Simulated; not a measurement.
**Charge state −1 of W_Ga in GaN (F-43m)**

How does the lattice of GaN (F-43m) respond to W_Ga at charge −1, and which states lie at the filling edge? The model is a cell of 54 host atoms with 1 Ga taken out and 1 W put in.

Calculated with an electronic-structure code; plane-wave PAW DFT, r2SCAN; relaxation and single points of a defect supercell at fixed charge in a uniform background.

## (1) Starting point

The cell holds 54 atoms: 26 Ga, 27 N and 1 W. Its edges and angles: a = 9.542 Å, b = 9.542 Å, c = 9.542 Å, α = 60.0°, β = 60.0°, γ = 60.0°. It derives from GaN (space group F-43m). Nearest the centre at fractional (0.333, 0.667, 0.667): W35 at 0.00 Å, N30 at 1.95 Å, N18 at 1.95 Å, N34 at 1.95 Å, N36 at 1.95 Å, Ga33 at 3.18 Å, Ga17 at 3.18 Å, Ga29 at 3.18 Å. The cell carries charge −1.

Structure file:

```xyz
54
Lattice="0.0000 6.7473 6.7473 6.7473 0.0000 6.7473 6.7473 6.7473 0.0000" Properties=species:S:1:pos:R:3 pbc="T T T"
Ga    0.0000    0.0000    0.0000
N     1.1245    1.1245    1.1245
Ga    2.2491    2.2491    0.0000
N     3.3736    3.3736    1.1245
Ga    4.4982    4.4982    0.0000
N     5.6227    5.6227    1.1245
Ga    2.2491    0.0000    2.2491
N     3.3736    1.1245    3.3736
Ga    4.4982    2.2491    2.2491
N     5.6227    3.3736    3.3736
Ga    6.7473    4.4982    2.2491
N     7.8718    5.6227    3.3736
Ga    4.4982    0.0000    4.4982
N     5.6227    1.1245    5.6227
Ga    6.7473    2.2491    4.4982
N     7.8718    3.3736    5.6227
Ga    8.9964    4.4982    4.4982
N    10.1209    5.6227    5.6227
Ga    0.0000    2.2491    2.2491
N     1.1245    3.3736    3.3736
Ga    2.2491    4.4982    2.2491
N     3.3736    5.6227    3.3736
Ga    4.4982    6.7473    2.2491
N     5.6227    7.8718    3.3736
Ga    2.2491    2.2491    4.4982
N     3.3736    3.3736    5.6227
Ga    4.4982    4.4982    4.4982
N     5.6227    5.6227    5.6227
Ga    6.7473    6.7473    4.4982
N     7.8718    7.8718    5.6227
Ga    4.4982    2.2491    6.7473
N     5.6227    3.3736    7.8718
Ga    6.7473    4.4982    6.7473
N     7.8718    5.6227    7.8718
W     8.9964    6.7473    6.7473
N    10.1209    7.8718    7.8718
Ga    0.0000    4.4982    4.4982
N     1.1245    5.6227    5.6227
Ga    2.2491    6.7473    4.4982
N     3.3736    7.8718    5.6227
Ga    4.4982    8.9964    4.4982
N     5.6227   10.1209    5.6227
Ga    2.2491    4.4982    6.7473
N     3.3736    5.6227    7.8718
Ga    4.4982    6.7473    6.7473
N     5.6227    7.8718    7.8718
Ga    6.7473    8.9964    6.7473
N     7.8718   10.1209    7.8718
Ga    4.4982    4.4982    8.9964
N     5.6227    5.6227   10.1209
Ga    6.7473    6.7473    8.9964
N     7.8718    7.8718   10.1209
Ga    8.9964    8.9964    8.9964
N    10.1209   10.1209   10.1209
```

Known beforehand: the electronic dielectric constant, 6.00, and the static one, 10.56, computed on the host (DFPT, PBEsol, on the r2SCAN cell), and a cell off the functional's own equilibrium shifts the ionic part.

The cell's shortest repeat is 9.5 Å.

The run is spin-polarised, with the moment locked to 4 μB.

## (2) Relaxation, r2SCAN

Random displacements of about 0.05 Å break the site symmetry at the start, so that the relaxation can reach a distorted minimum if there is one. Forces are taken on a 2×2×2 shifted mesh. The cell holds 1 electron more than the neutral one, with a uniform background that keeps it neutral on the whole. The moment is locked at 4 μB to get this spin state; other moments, where tried, are runs of their own.

File qm1_M4.relax/input.yaml:

```yaml
crystal:
  lattice:
    - [0.0, 6.74729083, 6.74729083]
    - [6.74729083, 0.0, 6.74729083]
    - [6.74729083, 6.74729083, 0.0]
  atoms:
    - { symbol: Ga, position: [0.0, 0.0, 0.0] }
    - { symbol: "N", position: [0.08333333, 0.08333333, 0.08333333] }
    - { symbol: Ga, position: [0.0, 0.0, 0.33333333] }
    - { symbol: "N", position: [0.08333333, 0.08333333, 0.41666667] }
    - { symbol: Ga, position: [0.0, 0.0, 0.66666667] }
    - { symbol: "N", position: [0.08333333, 0.08333333, 0.75] }
    - { symbol: Ga, position: [0.0, 0.33333333, 0.0] }
    - { symbol: "N", position: [0.08333333, 0.41666667, 0.08333333] }
    - { symbol: Ga, position: [0.0, 0.33333333, 0.33333333] }
    - { symbol: "N", position: [0.08333333, 0.41666667, 0.41666667] }
    - { symbol: Ga, position: [0.0, 0.33333333, 0.66666667] }
    - { symbol: "N", position: [0.08333333, 0.41666667, 0.75] }
    - { symbol: Ga, position: [0.0, 0.66666667, 0.0] }
    - { symbol: "N", position: [0.08333333, 0.75, 0.08333333] }
    - { symbol: Ga, position: [0.0, 0.66666667, 0.33333333] }
    - { symbol: "N", position: [0.08333333, 0.75, 0.41666667] }
    - { symbol: Ga, position: [0.0, 0.66666667, 0.66666667] }
    - { symbol: "N", position: [0.08333333, 0.75, 0.75] }
    - { symbol: Ga, position: [0.33333333, 0.0, 0.0] }
    - { symbol: "N", position: [0.41666667, 0.08333333, 0.08333333] }
    - { symbol: Ga, position: [0.33333333, 0.0, 0.33333333] }
    - { symbol: "N", position: [0.41666667, 0.08333333, 0.41666667] }
    - { symbol: Ga, position: [0.33333333, 0.0, 0.66666667] }
    - { symbol: "N", position: [0.41666667, 0.08333333, 0.75] }
    - { symbol: Ga, position: [0.33333333, 0.33333333, 0.0] }
    - { symbol: "N", position: [0.41666667, 0.41666667, 0.08333333] }
    - { symbol: Ga, position: [0.33333333, 0.33333333, 0.33333333] }
    - { symbol: "N", position: [0.41666667, 0.41666667, 0.41666667] }
    - { symbol: Ga, position: [0.33333333, 0.33333333, 0.66666667] }
    - { symbol: "N", position: [0.41666667, 0.41666667, 0.75] }
    - { symbol: Ga, position: [0.33333333, 0.66666667, 0.0] }
    - { symbol: "N", position: [0.41666667, 0.75, 0.08333333] }
    - { symbol: Ga, position: [0.33333333, 0.66666667, 0.33333333] }
    - { symbol: "N", position: [0.41666667, 0.75, 0.41666667] }
    - { symbol: W, position: [0.33333333, 0.66666667, 0.66666667], spin: 4.0 }
    - { symbol: "N", position: [0.41666667, 0.75, 0.75] }
    - { symbol: Ga, position: [0.66666667, 0.0, 0.0] }
    - { symbol: "N", position: [0.75, 0.08333333, 0.08333333] }
    - { symbol: Ga, position: [0.66666667, 0.0, 0.33333333] }
    - { symbol: "N", position: [0.75, 0.08333333, 0.41666667] }
    - { symbol: Ga, position: [0.66666667, 0.0, 0.66666667] }
    - { symbol: "N", position: [0.75, 0.08333333, 0.75] }
    - { symbol: Ga, position: [0.66666667, 0.33333333, 0.0] }
    - { symbol: "N", position: [0.75, 0.41666667, 0.08333333] }
    - { symbol: Ga, position: [0.66666667, 0.33333333, 0.33333333] }
    - { symbol: "N", position: [0.75, 0.41666667, 0.41666667] }
    - { symbol: Ga, position: [0.66666667, 0.33333333, 0.66666667] }
    - { symbol: "N", position: [0.75, 0.41666667, 0.75] }
    - { symbol: Ga, position: [0.66666667, 0.66666667, 0.0] }
    - { symbol: "N", position: [0.75, 0.75, 0.08333333] }
    - { symbol: Ga, position: [0.66666667, 0.66666667, 0.33333333] }
    - { symbol: "N", position: [0.75, 0.75, 0.41666667] }
    - { symbol: Ga, position: [0.66666667, 0.66666667, 0.66666667] }
    - { symbol: "N", position: [0.75, 0.75, 0.75] }
  host:
    repeats: [3, 3, 3]
    atoms:
      - { symbol: Ga, position: [0.0, 0.0, 0.0] }
      - { symbol: "N", position: [0.25, 0.25, 0.25] }
total_charge: -1
basis:
  ecutwfc: 500
  xc_grid: 2
hamiltonian:
  xc: r2scan
  pseudopotentials: { kind: paw, paw: { folder: soft_1 } }
kpoints:
  mp_grid: { grid: [2, 2, 2], shift: [0.5, 0.5, 0.5] }
magnetization:
  spin_polarized: true
  initial_magnetization: 4
  spin_locking: { lock_magnetization: hard }
scf:
  occupations: { method: fixed }
  max_iter: 100
output:
  forces: true
  charged_corrections:
    epsilon: 6.0
    static_epsilon: 10.56
    defect_position: [0.333333, 0.666667, 0.666667]
relax:
  f_tol: 0.02
  max_steps: 80
  random_displacement: { amplitude: 0.05, seed: 3649 }
checkpoint:
  write: "../qm1_M4.relax.run"
  compress: false
  write_wavefunctions: true
  write_every: 100000
```

Run with:

```console
> dft run input.yaml --threads 4 --pin off --max-ram 15073MiB --backend cpu --events-out ev --progress --plain --runs-dir out
```

Numbers of over 12 decimals in the logs are rounded to 6 here.

Output:

```text
[... repeated set-up lines and file paths are left out, and long positions are rounded to six places ...]
Warning: This run holds its total moment fixed (magnetization.spin_locking.lock_magnetization: hard) and mixes its density by anderson or broyden (scf.mixing.algorithm, typed or taken by auto). [...]
Engine: dft, aarch64-unknown-linux-gnu
Pseudopotentials: kind: paw
Pseudopotential: Ga, paw, valence charge 13, recommended cutoff 500 eV (meta_gga), soft_1/Ga.paw
Pseudopotential: N, paw, valence charge 5, recommended cutoff 500 eV (meta_gga), soft_1/N.paw
Pseudopotential: W, paw, valence charge 14, recommended cutoff 500 eV (meta_gga), soft_1/W.paw
Functional definition: r2SCAN
  parameter k0 = 0.174
  parameter k1 = 0.065
  parameter a1 = 4.9479
  exchange = r2scan_x(k0 = k0, k1 = k1, a1 = a1)
  correlation = r2scan_c
Crystal: 54 atoms, lattice volume = 614.353 Å³
Basis set: ecut = 500 eV, 15593 PW (Γ), exchange–correlation on 144×144×144 points (8 copies of the dense FFT grid, shifted against one another)
Bands: 300, of which v1, the nominal top of the filled ones, is band 244 counted from 1 (243 counted from 0)
Symmetry: 1 space group operations
k-points: 4 of 8 (time reversal used)
Non-local potential: Ga, projectors of the file, l = 0: 2, l = 1: 2, l = 2: 3, l = 3: 1
Non-local potential: N, projectors of the file, l = 0: 2, l = 1: 2, l = 2: 1
Non-local potential: W, projectors of the file, l = 0: 3, l = 1: 2, l = 2: 2, l = 3: 1
PAW form: soft (Blöchl's): semilocal exchange-correlation on the pseudo side does not see the compensation charge
PAW frozen core: Ga, regenerated for the run's functional (the file was generated under x = pbe(κ = 0.804, μ = 0.219515), c = pbe(β = 0.066725))
PAW frozen core: N, regenerated for the run's functional (the file was generated under x = pbe(κ = 0.804, μ = 0.219515), c = pbe(β = 0.066725))
PAW frozen core: W, regenerated for the run's functional (the file was generated under x = pbe(κ = 0.804, μ = 0.219515), c = pbe(β = 0.066725))
PAW one-centre angular grid: Ga, 590 points (default); XC on 160 Gauss nodes
PAW one-centre angular grid: N, 302 points (default); XC on 160 Gauss nodes
PAW one-centre angular grid: W, 590 points (default); XC on 160 Gauss nodes
Initial density: superposition of atomic densities (chi_scale 0.1, normalization cell, long waves kept (reshape's long-wave potential 0.29 eV rms))
Starting moments: Σ|m| = 4 μB on 1 of 54 sites
Initial wavefunctions: pseudopotential atomic-orbital guess
Functional: x = r2scan, c = r2scan; τ floored in thin density (d = 2e-4 eV/Å³)
SCF iter   1: F=—  HF=-119363.400968 eV  |F-HF|=—  |Δ(HF+E_count)|=         —  Δρ=6.91e-2 (↑6.91e-2 ↓5.84e-2)  dr2=8.88e1  dr2_τ=2.54e0  dr2_m=4.50e0  M=4.000 μB ∫|m|=4.225 μB  β_m=1.20  ethr=3.10e-3  ⟨swp⟩=4.5  Hψ=6411  notcnv=0  defer=403
preconditioner: auto → Resta (q_TF=auto, 2.626 Å⁻¹)  ε∞=4.5  [insulator: Δε(μ)=0.005 eV  Ē_g=17.571 eV  n_scr=168 (ndim 8)  ℏωp=32.8 eV  f_vac=0.000  ε∞_Penn≈4.5]
spin=Collinear: Resta preconditioning applied to the charge; magnetization (m = ρ↑ − ρ↓) channel mixes plain (no charge-response kernel on spin).
SCF iter   2: F=—  HF=-119351.419961 eV  |F-HF|=—  |Δ(HF+E_count)|=    1.20e1  Δρ=3.65e-2 (↑3.58e-2 ↓3.65e-2)  dr2=2.29e1  dr2_τ=2.49e-1  dr2_m=5.06e-1  M=4.000 μB ∫|m|=4.174 μB  β_m=1.20  ethr=3.10e-3  ⟨swp⟩=2.6  Hψ=4640  notcnv=0  defer=416  κ⁻¹=1.0e0(r=1)
SCF iter   3: F=—  HF=-119351.023908 eV  |F-HF|=—  |Δ(HF+E_count)|=   3.96e-1  Δρ=2.12e-2 (↑2.12e-2 ↓2.12e-2)  dr2=6.76e0  dr2_τ=2.99e-2  dr2_m=6.96e-2  M=4.000 μB ∫|m|=4.124 μB  β_m=1.20  ethr=3.10e-3  ⟨swp⟩=2.1  Hψ=4633  notcnv=0  defer=415  κ⁻¹=1.2e-1(r=2)
SCF iter   4: F=—  HF=-119351.053712 eV  |F-HF|=—  |Δ(HF+E_count)|=   2.98e-2  Δρ=1.28e-2 (↑1.24e-2 ↓1.28e-2)  dr2=2.29e0  dr2_τ=1.98e-2  dr2_m=4.17e-3  M=4.000 μB ∫|m|=4.115 μB  β_m=1.20  ethr=1.38e-3  ⟨swp⟩=2.0  Hψ=3537  notcnv=0  defer=430  κ⁻¹=2.3e-2(r=3)
SCF iter   5: F=—  HF=-119351.101588 eV  |F-HF|=—  |Δ(HF+E_count)|=   4.79e-2  Δρ=4.72e-3 (↑4.72e-3 ↓4.64e-3)  dr2=3.73e-1  dr2_τ=3.77e-3  dr2_m=3.05e-3  M=4.000 μB ∫|m|=4.120 μB  β_m=1.20  ethr=4.70e-4  ⟨swp⟩=2.9  Hψ=3596  notcnv=0  defer=432  κ⁻¹=2.7e-3(r=4)
SCF iter   6: F=—  HF=-119351.102943 eV  |F-HF|=—  |Δ(HF+E_count)|=   1.35e-3  Δρ=2.22e-3 (↑2.13e-3 ↓2.22e-3)  dr2=8.75e-2  dr2_τ=9.53e-4  dr2_m=8.71e-4  M=4.000 μB ∫|m|=4.123 μB  β_m=1.20  ethr=7.63e-5  ⟨swp⟩=2.5  Hψ=4262  notcnv=0  defer=432  κ⁻¹=1.2e-3(r=5)
SCF iter   7: F=—  HF=-119351.120625 eV  |F-HF|=—  |Δ(HF+E_count)|=   1.77e-2  Δρ=1.21e-3 (↑1.20e-3 ↓1.21e-3)  dr2=1.96e-2  dr2_τ=2.01e-4  dr2_m=4.25e-4  M=4.000 μB ∫|m|=4.120 μB  β_m=1.20  ethr=1.79e-5  ⟨swp⟩=3.5  Hψ=3975  notcnv=0  defer=432  κ⁻¹=1.5e-4(r=6)
SCF iter   8: F=—  HF=-119351.127490 eV  |F-HF|=—  |Δ(HF+E_count)|=   6.87e-3  Δρ=8.93e-4 (↑8.93e-4 ↓8.63e-4)  dr2=8.07e-3  dr2_τ=5.36e-5  dr2_m=1.99e-5  M=4.000 μB ∫|m|=4.120 μB  β_m=1.20  ethr=4.02e-6  ⟨swp⟩=2.4  Hψ=4047  notcnv=0  defer=432  κ⁻¹=3.4e-5(r=7)
SCF iter   9: F=—  HF=-119351.132721 eV  |F-HF|=—  |Δ(HF+E_count)|=   5.23e-3  Δρ=3.29e-4 (↑3.29e-4 ↓2.94e-4)  dr2=1.56e-3  dr2_τ=2.69e-5  dr2_m=7.90e-5  M=4.000 μB ∫|m|=4.122 μB  β_m=1.20  ethr=1.65e-6  ⟨swp⟩=2.0  Hψ=4315  notcnv=0  defer=432  κ⁻¹=9.3e-6(r=8)
[...]
relax step   5: F+E_penalty+E_count = -119352.73967997 eV  Δ(F+E_penalty+E_count) = +1.265e-3 eV  max|allowed force component| = 1.890e-1 eV/Å  Δτ_max = 0.0317 Å  (8 SCF iters, dr2 threshold 5.19e-7 eV, rejected (line search))
[...]
relax step   6: F+E_penalty+E_count = -119352.74464667 eV  Δ(F+E_penalty+E_count) = -3.702e-3 eV  max|allowed force component| = 1.119e-2 eV/Å  Δτ_max = 0.0154 Å  (9 SCF iters, accepted)
NSCF: frozen V_eff on 4 k-points
the band table was solved once a step of the walk had ended and its energy, with any forces and stress, was formed, with the checks that follow a solve (9384 applications of the Hamiltonian). They found nothing against the state; [...]
iter 1 solved again at ethr=1.15e-11 eV; its pass at ethr=3.10e-3 eV (dr2=5.59e-8 eV) is discarded
SCF iter   1: F=—  HF=-119352.744647 eV  |F-HF|=—  |Δ(HF+E_count)|=         —  Δρ=1.98e-6 (↑1.98e-6 ↓1.97e-6)  dr2=5.58e-8  dr2_τ=6.45e-10  dr2_m=2.60e-10  M=4.000 μB ∫|m|=4.112 μB  β_m=1.20  ethr=1.15e-11  ⟨swp⟩=1.0  Hψ=6656  notcnv=0
SCF iter   2: F=-119352.744647 eV  HF=-119352.744647 eV  |F-HF|=3.70e-8  |Δ(HF+E_count)|=   3.63e-8  Δρ=1.50e-6 (↑1.49e-6 ↓1.50e-6)  dr2=3.37e-8  dr2_τ=3.12e-10  dr2_m=1.76e-11  M=4.000 μB ∫|m|=4.112 μB  ethr=1.14e-11  ⟨swp⟩=3.0  Hψ=5125  notcnv=0
SCF 7 converged in 2 iterations: F = -119352.744647 eV  dr2 = 3.37e-8
NSCF: frozen V_eff on 4 k-points
the band table was solved once a step of the walk had ended and its energy, with any forces and stress, was formed, with the checks that follow a solve (7170 applications of the Hamiltonian). They found nothing against the state; [...]
SCF converged after 2 iterations
Stability not checked: this state was not tested for a lower state beside it, because the mixer in use, unlike msr1, does not test its closes by its own steps (another_mixer; see scf.mixing.algorithm and scf.lower_state_search)
Magnetization: 4.0000 μB (246.0000 up, 242.0000 down)
Absolute magnetization: 4.1071 μB (∫|ρ↑−ρ↓|, with the PAW one-centre terms)
Spin contamination: 0.0177 ħ² per cell (⟨S²⟩ above its minimum at these occupations)
Per-site moments (μB) at R_I (Å): [(0.0014764, 0.802777), (0.00860265, 0.802035), (0.00204785, 0.797863), [... 51 left out ...]
Free energy (F): -119352.744647 eV
Harris-Foulkes:  -119352.744647 eV  (|F-HF|=3.70e-8)
Internal energy: -119352.744647 eV  (E = F + TS)
E sigma→0 (E₀):  -119352.744647 eV
Fermi energy:    12.797640 (↑ 13.019818, ↓ 9.567536) eV
--- Per-component energies (eV) ---
  E_band       = -497.601899
  E_kinetic    = 6832.992693
  E_local      = -37574.368322  (includes V_loc(G=0)·N_el)
  E_nonlocal   = -1364.657735
  E_hartree    = 23667.086399
  E_xc         = -3334.974528
  E_vxc        = -3996.731381  (∫ρ·V_xc dr)
  E_paw        = -64416.166597  (= ΣΔE_a)
  E_vpaw       = -11947.187672  (= ΣTr[D̂ρ^β])
  E_aug_tail   = 0.000550  (compensation charges beyond the density's cutoff)
  E_vtau       = 218.176249  (kinetic-family band-sum trace: ∫τ·v_τ [+ j·A + Jᵃ·Aᵃ] dr)
  E_ewald      = -43144.291004
  E_core_change = -18.366102  (= ΣΔE_core)
  E_smearing   = -0.000000  (= −TS)
  E_closure    = 0.000000  (closes the sum)
  E_deformation_potential = -18.380687  (in the stress; not in F)
  Σ components = -119352.744647   (vs F -119352.744647, Δ=0.00e0)
--- Forces (eV/Å), atoms counted from 1 ---
  atom   1  Ga     0.00258274    -0.00167251     0.00044461
  atom   2  N     -0.00180335     0.00067765    -0.00251515
  [... 14 atoms left out ...]
  atom  17  Ga     0.00814705    -0.00894227    -0.00362089
  atom  18  N     -0.00220822     0.00280547    -0.00519787
  [... 6 atoms left out ...]
  atom  25  Ga     0.00064851     0.00338322     0.00086714
  [... 3 atoms left out ...]
  atom  29  Ga    -0.00478486     0.00455961    -0.01126013
  atom  30  N      0.00296350     0.00047014    -0.00566452
  [... 2 atoms left out ...]
  atom  33  Ga     0.01037057     0.00450362    -0.00164731
  atom  34  N     -0.00679438    -0.01008730     0.00768441
  atom  35  W     -0.00552090    -0.00566856     0.00973561
  atom  36  N      0.00480490     0.00362078     0.00019558
  [... 10 atoms left out ...]
  atom  47  Ga     0.00423070     0.00194416     0.00400861
  [... 7 atoms left out ...]
  max |Σ_I F_I| component: 4.36e-3 eV/Å
--- Charged-cell corrections in eV (Makov–Payne, q = -1.000 e, ε = 10.560) ---
  F (periodic)     = -119352.744647  (uncorrected; the corrections below are reported, never added to it)
  E_corr1          = +0.231646  (monopole, q²α_M/2εL)
  F Makov-Payne    = -119352.513001  (F + E_corr1; no measured alignment; for a localised charge, not one spread in a band: unchecked)
  no potential alignment in this run, which stands beside a crystal: run the host's input off dft write-host-input, and read the two finished runs by dft place-levels (neither reads a slab, a wire or a sheet, whose cell leaves a vacuum)
--- Band table (eV; the first three rows and the last of 8) ---
  k-point 0 ↑: bands = ["-64.3555", "-28.3554", "-28.3552", "-28.2039", [... 292 left out ...] "19.1134", "19.1931", "19.2472", "19.9869"]
  k-point 1 ↑: bands = ["-64.3555", "-28.3554", "-28.3552", "-28.2038", [... 292 left out ...] "19.0570", "19.0879", "19.3990", "19.6590"]
  [... further k-points left out ...]
--- Relaxed structure (6 steps of the walk, 5 accepted, 0 SCFs on fresh bases) ---
  F+E_penalty+E_count = -119352.74464667 eV   max|allowed force component| = 1.119e-2 eV/Å
  atoms:
    - { symbol: Ga, position: [0.000996, 0.000487, 0.000303] }
    - { symbol: N, position: [0.084240, 0.083853, 0.083665] }
    [... 14 atoms left out ...]
    - { symbol: Ga, position: [0.004435, 0.665022, 0.664908] }
    - { symbol: N, position: [0.066140, 0.758571, 0.758375] }
    [... 6 atoms left out ...]
    - { symbol: Ga, position: [0.334297, 0.331622, 0.004116] }
    [... 3 atoms left out ...]
    - { symbol: Ga, position: [0.331931, 0.337525, 0.664901] }
    - { symbol: N, position: [0.425388, 0.399355, 0.758313] }
    [... 2 atoms left out ...]
    - { symbol: Ga, position: [0.332069, 0.665177, 0.337000] }
    - { symbol: N, position: [0.425178, 0.758273, 0.399683] }
    - { symbol: W, position: [0.324037, 0.657261, 0.657645] }
    - { symbol: N, position: [0.418418, 0.751525, 0.751189] }
    [... 10 atoms left out ...]
    - { symbol: Ga, position: [0.671139, 0.331572, 0.667295] }
    [... 7 atoms left out ...]
```

It took 15 min on 4 threads of Arm Neoverse V2, shared host; peak memory 6.2 GiB; 59 min of CPU time.

The steps of the relaxation:

```csv
step,energy less that of the first step (eV),largest force component (eV/Å)
1,0.0000,2.3000
2,-1.2450,1.0328
3,-1.5818,0.2565
4,-1.6080,0.0911
5,-1.6067,0.1890
6,-1.6117,0.0112
```

Relaxation step 5 was tried and not accepted.

The atoms that moved most (Å, from the sites as typed, ahead of the random displacement, the mean shift of all atoms taken out):

```csv
atom,dx,dy,dz,length
W35,-0.127,-0.127,-0.131,0.223
N18,0.112,-0.063,-0.063,0.143
N30,-0.063,0.111,-0.063,0.143
N34,-0.061,-0.061,0.108,0.139
Ga13,0.031,0.014,-0.010,0.035
Ga5,0.031,-0.010,0.013,0.035
Ga47,-0.010,0.031,0.013,0.035
Ga25,0.014,0.030,-0.010,0.035
```

The largest force component ends at 0.0112 eV/Å, within the tolerance of 0.02 eV/Å. The energy fell by 1.61 eV, counted from the randomly displaced start.

Neighbours of W35 at the end:

```csv
atom,distance (Å)
N18,2.025
N30,2.025
N34,2.025
N36,2.199
Ga17,2.980
Ga29,2.980
Ga33,2.985
Ga25,3.216
Ga13,3.216
Ga5,3.218
Ga47,3.219
Ga21,3.220
Ga51,3.221
```

(Part 1 of 2 ends here.)

[Logs are printed without paths, hosts, clocks, repeated set-up lines and the standing remarks that a program may print on its own settings, such as how far it seeks lower states.]

[Hosts, paths, dates, database ids (printed as entryN), source tags and the programs' standing remarks are cut or masked in the printed files.]

[A defect's name tells the site on which it was built; relaxed atoms can leave that site.]

[For some hosts the program warned that the k-mesh of the response run may be too coarse for force constants and the static dielectric constant; such warnings are not shown here.]
